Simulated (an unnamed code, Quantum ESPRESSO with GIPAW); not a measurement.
# Assigning the 17O lines of SrZrO3

The values are calculated: DFT, PBEsol, plane-wave PAW (pslibrary 1.0.0 recipes), scalar-relativistic, GIPAW shieldings (Quantum ESPRESSO with GIPAW, a patched development version); field gradients by the unnamed code. Shieldings are without the macroscopic shape term, which is common to all sites.

```cif
data_structure
_symmetry_space_group_name_H-M 'P 1'
_symmetry_Int_Tables_number 1
_cell_length_a 5.7830
_cell_length_b 5.7830
_cell_length_c 4.1852
_cell_angle_alpha 90.000
_cell_angle_beta 90.000
_cell_angle_gamma 90.000
_cell_volume 139.96
loop_
_atom_site_label
_atom_site_type_symbol
_atom_site_fract_x
_atom_site_fract_y
_atom_site_fract_z
_atom_site_occupancy
Zr1 Zr 0.00000 0.00000 0.50000 1
Zr2 Zr 0.50000 0.50000 0.50000 1
Sr3 Sr 0.50000 0.00000 0.00000 1
Sr4 Sr 0.00000 0.50000 0.00000 1
O5 O 0.69354 0.19354 0.50000 1
O6 O 0.30646 0.80646 0.50000 1
O7 O 0.19354 0.30646 0.50000 1
O8 O 0.80646 0.69354 0.50000 1
O9 O 0.00000 0.00000 0.00000 1
O10 O 0.50000 0.50000 0.00000 1
```

The cell is a computed entry of the Materials Project; it need not be the form that is stable at ambient conditions. The coordinates shown are those after relaxation (atoms relaxed).

The O sites:

```
site  atom no.  atoms in cell  site symmetry     surroundings     bonds (Å)
O(1)         5              4            m2m  bound to Zr2Sr4  2.10 to 3.27
O(2)         9              2            4/m  bound to Zr2Sr4  2.09 to 2.89
```

The lines, in order of position:

```
line  σ_iso (ppm)  relative area  span (ppm)  skew  |C_Q| (MHz)   η_Q
   A       -139.5              1       300.2  1.00         1.23  0.00
   B       -155.0              2       315.7  0.81         0.64  1.00
```

Simulated spectrum: 17O fast MAS, 18.8 T (108.6 MHz), central transition to second order, lines broadened by 1.5 ppm; the axis counts ppm from the isotropic position of the most shielded site, as −Δσ; rigid lattice, with dipolar and J couplings and satellite transitions left out.

offset (ppm), intensity and a bar:
```
     22.3       0.00 
     21.3       0.00 
     20.3       0.00 
     19.4       0.01 
     18.5       0.01 
     17.5       0.03 #
     16.6       0.17 #####
     15.7       0.81 ########################
     15.3       1.00 ##############################
     14.7       0.70 #####################
     13.8       0.10 ###
     12.9       0.02 #
     11.9       0.01 
     11.0       0.01 
     10.0       0.00 
      9.1       0.00 
      8.2       0.00 
      7.2       0.00 
      6.3       0.00 
      5.4       0.00 
      4.4       0.00 
      3.5       0.00 
      2.6       0.01 
      1.6       0.01 
      0.7       0.08 ##
     -0.2       0.34 ##########
     -0.7       0.43 #############
     -1.2       0.37 ###########
     -2.1       0.09 ###
     -3.0       0.02 
     -4.0       0.01 
     -4.9       0.00 
     -5.8       0.00 
     -6.8       0.00 
     -7.7       0.00 
     -8.6       0.00
```

Most prominent maxima (ppm: height): 15.3: 1.00, -0.7: 0.43.

Assign each line to a crystallographic site.

By the calculation: A is O(2) (bound to Zr2Sr4); B is O(1) (bound to Zr2Sr4). The areas settle A and B, whose multiplicities are unique. O(2) lies on an axis of order three or more, which demands η_Q = 0 and an axial or isotropic tensor.

Measured cost of this study's runs, whether or not they are used above (PBEsol, SrZrO3, 10 atoms, k-mesh 4×4×6), on shared hosts:

| program | run | cutoff | hardware | wall time |
| --- | --- | --- | --- | --- |
| unnamed code | SCF and fields at the nuclei | 420 eV | 4 threads of Arm Neoverse V1 | 4.5 s |

Each time is that of one step. Some steps read the files of earlier runs, which need not all be listed here.

[Banner, clock, file and message-heading lines were taken out of the pw.x and gipaw.x logs.]

[Logs are printed without paths, hosts, clocks, repeated set-up lines and the standing remarks that a program may print on its own settings, such as how far it seeks lower states.]

[Hosts, paths, dates, database ids (printed as entryN), source tags and the programs' standing remarks are cut or masked in the printed files.]

[This study's Quantum ESPRESSO runs used a patched development version (8.0dev).]
